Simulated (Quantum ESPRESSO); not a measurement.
# Trilayer MgCl2: surface electronic structure, part 2 of 3

Wanted: the bands by layer, the work function or ionisation potential, and valence spectra of trilayer MgCl2.

Quantum ESPRESSO 7.5; DFT, PBEsol, plane waves, ultrasoft GBRV pseudopotentials, scalar-relativistic.

So far, gap on the k-mesh (eV): step 2 (relaxing the atoms) 4.94.

## 5. Projected DOS and spectra

projwfc.x splits the states by atom and shell, which the spectra need, since each shell has its own cross section.

File projwfc.in:

```
&projwfc
  prefix = 'pes'
  outdir = './tmp'
  filpdos = 'pes'
  ngauss = 0
  degauss = 0.00882
  DeltaE = 0.05
  Emin = -32.89
  Emax = 9.11
/
```

The run is started by

```
> OMP_NUM_THREADS=1 mpirun -n 4 projwfc.x -in projwfc.in > projwfc.out
```

The job ended after 1.8 s (4 MPI ranks of Arm Neoverse V1, shared host; 7 s of CPU time).

This step gave:

```
zero of energy                                 : valence-band maximum
gap from the DOS mesh                          : 4.939 eV
share of occupied states in no projected shell : 0.0089 of the occupied states in the window
```

The DOS has structure finer than the step of the table below, so its rows give means over 1 eV, whole bins alone (the curve runs from -15.0 to 9.33 eV). Peaks (eV: height): total -12.7: 32.1, -1.4: 21.4, -0.9: 16.2, -0.1: 26.3; Cl 3p -2.8: 6.36, -1.4: 20.8, -0.9: 15.9, -0.1: 26.1; Cl 3s -12.7: 31.2; Mg 3s 6.5: 1.74, 6.8: 2.45, 7.5: 1.35, 8.6: 1.64; Mg 3p* 7.9: 7.07, 8.5: 9.46.

* holds the states left over by the projection beside any projected weight of its own. The DOS by E, zero at the valence-band maximum; means over each step; values in states/eV/cell:

```
E (eV)   total    Cl 3p    Cl 3s    Mg 3s   Mg 3p*
   -14  6.9e-5        0   5.6e-5   1.3e-5        0
   -13    11.0   0.0356     10.3    0.554  0.00413
   -12    1.05  0.00310     1.03  0.00749   4.8e-4
   -11       0        0        0        0        0
   -10       0        0        0        0        0
    -9       0        0        0        0        0
    -8       0        0        0        0        0
    -7       0        0        0        0        0
    -6       0        0        0        0        0
    -5       0        0        0        0        0
    -4  8.4e-5   6.6e-5        0   1.8e-5        0
    -3    3.75     3.05   0.0528    0.615   0.0353
    -2    8.44     7.89   0.0843    0.324    0.141
    -1    14.2     13.9   0.0434   0.0538    0.205
     0    9.65     9.57  0.00994  0.00795   0.0611
     1       0        0        0        0        0
     2       0        0        0        0        0
     3       0        0        0        0        0
     4       0        0        0        0        0
     5   0.203   0.0206   0.0309    0.141   0.0108
     6    1.45    0.172    0.128    0.817    0.337
     7    5.43    0.400    0.159     1.60     3.28
     8    7.07    0.276   0.0452    0.766     5.98
```

Sums over each group's atoms; a table of it gives point samples, which can step over narrow peaks. The DOS of the group by E, zero at the valence-band maximum; 7 of 9 lines; values in states/eV:

```
E (eV)  other layers: Cl 3p  other layers: Cl 3s  layer 1: Cl 3p  layer 3: Cl 3p  layer 1: Cl 3s  layer 3: Cl 3s  layer 2: Mg 3s
   -14                    0                    0               0               0               0               0               0
   -13               0.0198                 4.98         0.00332         0.00533           0.694            1.52           0.287
   -12                    0               7.5e-5               0               0          2.0e-5          1.6e-5               0
   -11                    0                    0               0               0               0               0               0
   -10                    0                    0               0               0               0               0               0
    -9                    0                    0               0               0               0               0               0
    -8                    0                    0               0               0               0               0               0
    -7                    0                    0               0               0               0               0               0
    -6                    0                    0               0               0               0               0               0
    -5                    0                    0               0               0               0               0               0
    -4                    0                    0               0               0               0               0               0
    -3                 2.43               0.0343           0.263           0.697         0.00896         0.00394           0.205
    -2                 5.39               0.0635           0.911            1.41          0.0172          0.0153           0.109
    -1                 8.77               0.0271            2.51            1.72         0.00716         0.00664          0.0157
     0                 9.95              0.00776            2.02            2.54          4.6e-4         0.00261         0.00246
     1                    0                    0               0               0               0               0               0
     2                    0                    0               0               0               0               0               0
     3                    0                    0               0               0               0               0               0
     4                    0                    0               0               0               0               0               0
     5              0.00679               0.0137         0.00216          7.7e-4         0.00214         0.00311          0.0228
     6               0.0786               0.0626          0.0218          0.0236          0.0184          0.0183           0.223
     7                0.362                0.143          0.0874          0.0860          0.0343          0.0336           0.706
     8                0.164               0.0264          0.0369          0.0403         0.00647         0.00580           0.201
     9               0.0915               0.0105          0.0220          0.0222         0.00315         0.00272          0.0847
```

This run's widths, added to any smearing of the DOS itself: Gaussian 0.6 eV, Lorentzian 0.2 eV. Table of intensity by binding energy, zero at the valence-band maximum; values in % of the maximum within 13 eV:

```
binding energy (eV)  21.2 eV  100 eV  150 eV  1486.7 eV  5950 eV
                 -1     3.39    3.37    3.38       1.03    0.285
                  0     74.6    73.2    73.7       22.1     5.81
                  1     96.6    97.3    97.0       28.7     7.70
                  2     59.0    58.5    59.0       18.5     5.49
                  3     23.5    23.7    23.9       8.03     2.74
                  4     1.69    1.73    1.74      0.586    0.209
                  5    0.680   0.727   0.728      0.265    0.115
                  6    0.393   0.454   0.453      0.191    0.104
                  7    0.260   0.343   0.341      0.175    0.118
                  8    0.185   0.309   0.305      0.197    0.156
                  9    0.139   0.339   0.334      0.270    0.239
                 10    0.109   0.491   0.479      0.466    0.443
                 11   0.0871    1.11    1.08       1.18     1.16
                 12        -    13.6    13.1       15.1     15.0
                 13        -    60.1    58.6       69.5     69.5
                 14        -    2.11    2.06       2.40     2.39
```

Maxima picked by a test of local sharpness, so broad peaks and shoulders can be missing; peaks within 0.45 eV of a curve's cut are left out. Valence peaks, by row:

```
photon energy (eV)  binding energy (eV)  height (% of the maximum within 13 eV)  main shell  its share (%)
              21.2                1.293                                     100       Cl 3p          99.95
              21.2               0.3429                                   93.36       Cl 3p          99.98
               100                12.69                                   88.08       Cl 3s          98.69
               100                1.293                                     100       Cl 3p          99.28
               100               0.3429                                    92.9       Cl 3p           99.7
               150                12.69                                   85.42       Cl 3s          98.75
               150                1.293                                     100       Cl 3p          99.35
               150               0.3429                                   92.98       Cl 3p          99.73
              1487                12.69                                     100       Cl 3s          99.28
              1487                1.293                                   29.92       Cl 3p          98.04
              1487               0.2929                                   27.65       Cl 3p           99.2
              5950                12.69                                     100       Cl 3s          99.52
              5950                1.343                                   8.106       Cl 3p          92.99
```

The intensity has structure finer than the step of the table below, so its rows give means over 1 eV, whole bins alone (the curve runs from -15.0 to 1.43 eV). Peaks (eV: height): Cl K-beta -1.3: 100.0; Cl K-beta, E along x -1.4: 98.8, -0.2: 94.5; Cl K-beta, E along y -1.4: 98.8, -0.2: 94.5; Cl K-beta, E along z -0.9: 134; Cl L2,3 -12.7: 99.3.

Shapes are the site's partial DOS without matrix elements, which overweights lines from ligand s bands. Table of intensity by emission energy less the core level's binding energy, zero at the valence-band maximum; means over each step; values in % of the unpolarised maximum:

```
emission energy less the core level's binding energy (eV)  Cl K-beta  Cl K-beta, E along x  Cl K-beta, E along y  Cl K-beta, E along z  Cl L2,3  Mg L2,3
                                                      -14      0.214                 0.200                 0.200                 0.240    0.732    0.103
                                                      -13      0.401                 0.298                 0.298                 0.607     46.2     47.6
                                                      -12      0.351                 0.298                 0.298                 0.455     11.2     2.12
                                                      -11      0.336                 0.331                 0.331                 0.345    0.324  0.00276
                                                      -10      0.408                 0.409                 0.409                 0.404    0.118  0.00126
                                                       -9      0.519                 0.525                 0.525                 0.507   0.0615   8.8e-4
                                                       -8      0.689                 0.700                 0.700                 0.667   0.0380   8.2e-4
                                                       -7      0.965                 0.986                 0.986                 0.922   0.0260   9.6e-4
                                                       -6       1.46                  1.51                  1.51                  1.37   0.0193  0.00141
                                                       -5       2.53                  2.66                  2.66                  2.27   0.0157  0.00275
                                                       -4       6.14                  6.79                  6.79                  4.83   0.0168   0.0741
                                                       -3       27.7                  32.4                  32.4                  18.3    0.275     53.1
                                                       -2       66.8                  67.7                  67.7                  65.2    0.438     30.1
                                                       -1       96.8                  85.9                  85.9                   119    0.226     4.83
                                                        0       68.1                  71.6                  71.6                  61.1   0.0629    0.752
```

Sums over each group's atoms; left-over states aren't shared out by site. Site centres, by row:

```
       group  element  shell  occupied states  centre of occupied part (eV)  centre up to the window's top (eV)
     layer 1       Cl     3s            1.927                         -12.5                              -11.88
     layer 1       Cl     3p            5.736                        -1.099                             -0.8328
     layer 2       Mg     3s           0.5194                          -6.2                               3.314
     layer 3       Cl     3s            1.927                        -12.56                              -11.93
     layer 3       Cl     3p            5.733                        -1.188                             -0.9234
      middle       Mg     3s           0.5229                        -6.239                               3.206
other layers       Cl     3s            7.709                        -12.54                              -11.92
other layers       Cl     3p            22.93                        -1.166                             -0.9023
other layers       Mg     3s           0.5194                          -6.2                               3.314
```

Shapes are the site's partial DOS without matrix elements, which overweights lines from ligand s bands. Emission peaks, by row:

```
                line  energy (eV)  height (%)
           Cl K-beta       -1.293         100
Cl K-beta, E along x       -1.393       99.08
Cl K-beta, E along x      -0.1929       94.84
Cl K-beta, E along y       -1.393       99.08
Cl K-beta, E along y      -0.1929       94.84
Cl K-beta, E along z      -0.8429       134.7
             Cl L2,3       -12.69         100
             Mg L2,3       -12.84       92.71
             Mg L2,3       -2.743         100
```

The spectra weight each projected shell by its atomic cross section (Dirac–Hartree–Slater) and angular factor, for unpolarised light with the analyser at 90° from the beam. Broadening, on top of any smearing of the DOS itself: a Gaussian of 0.6 eV and a Lorentzian of 0.2 eV plus 0 times the binding energy (full widths). Each atom is damped by exp[−depth/(λ cos θ)], θ = 0° from the normal, λ from the universal curve. Curves are cut 10 eV under the photon energy, above any shell that the free atom's threshold puts out of reach, or at the lower edge of the window: 11.2 eV at 21.2 eV, 15 eV at 100 eV, 15 eV at 150 eV, 15 eV at 1486.7 eV and 15 eV at 5950 eV. A star in tables and legends marks shells that hold the states left over by the projection (0.9 % of the filled ones), a stand-in for orbitals that the files don't project on. Dipole terms alone, which is rough above 3 keV; no background, satellites or final-state effects.

How the area divides among the shells (%):

```
shell  21.2 eV  100 eV  150 eV  1486.7 eV  5950 eV
Cl 3s      0.0    24.7    24.2       55.5     82.3
Cl 3p     99.9    74.4    75.1       43.4     16.5
```

Cross sections used, in Mb an electron:

```
shell  21.2 eV  100 eV  150 eV  1486.7 eV  5950 eV
Cl 3s        -    0.13   0.079     0.0012   4.5e-5
Cl 3p      2.7    0.15   0.088     3.8e-4   4.0e-6
```

[end of part 2 of 3]

[Logs are printed without paths, hosts, clocks, repeated set-up lines and the standing remarks that a program may print on its own settings, such as how far it seeks lower states.]

[Hosts, paths, dates, database ids (printed as entryN), source tags and the programs' standing remarks are cut or masked in the printed files.]

[Maps of the electrostatic potential energy from the unnamed code leave out the sawtooth potential of an applied field or a dipole correction, so their vacuum need not be flat; work functions include it.]
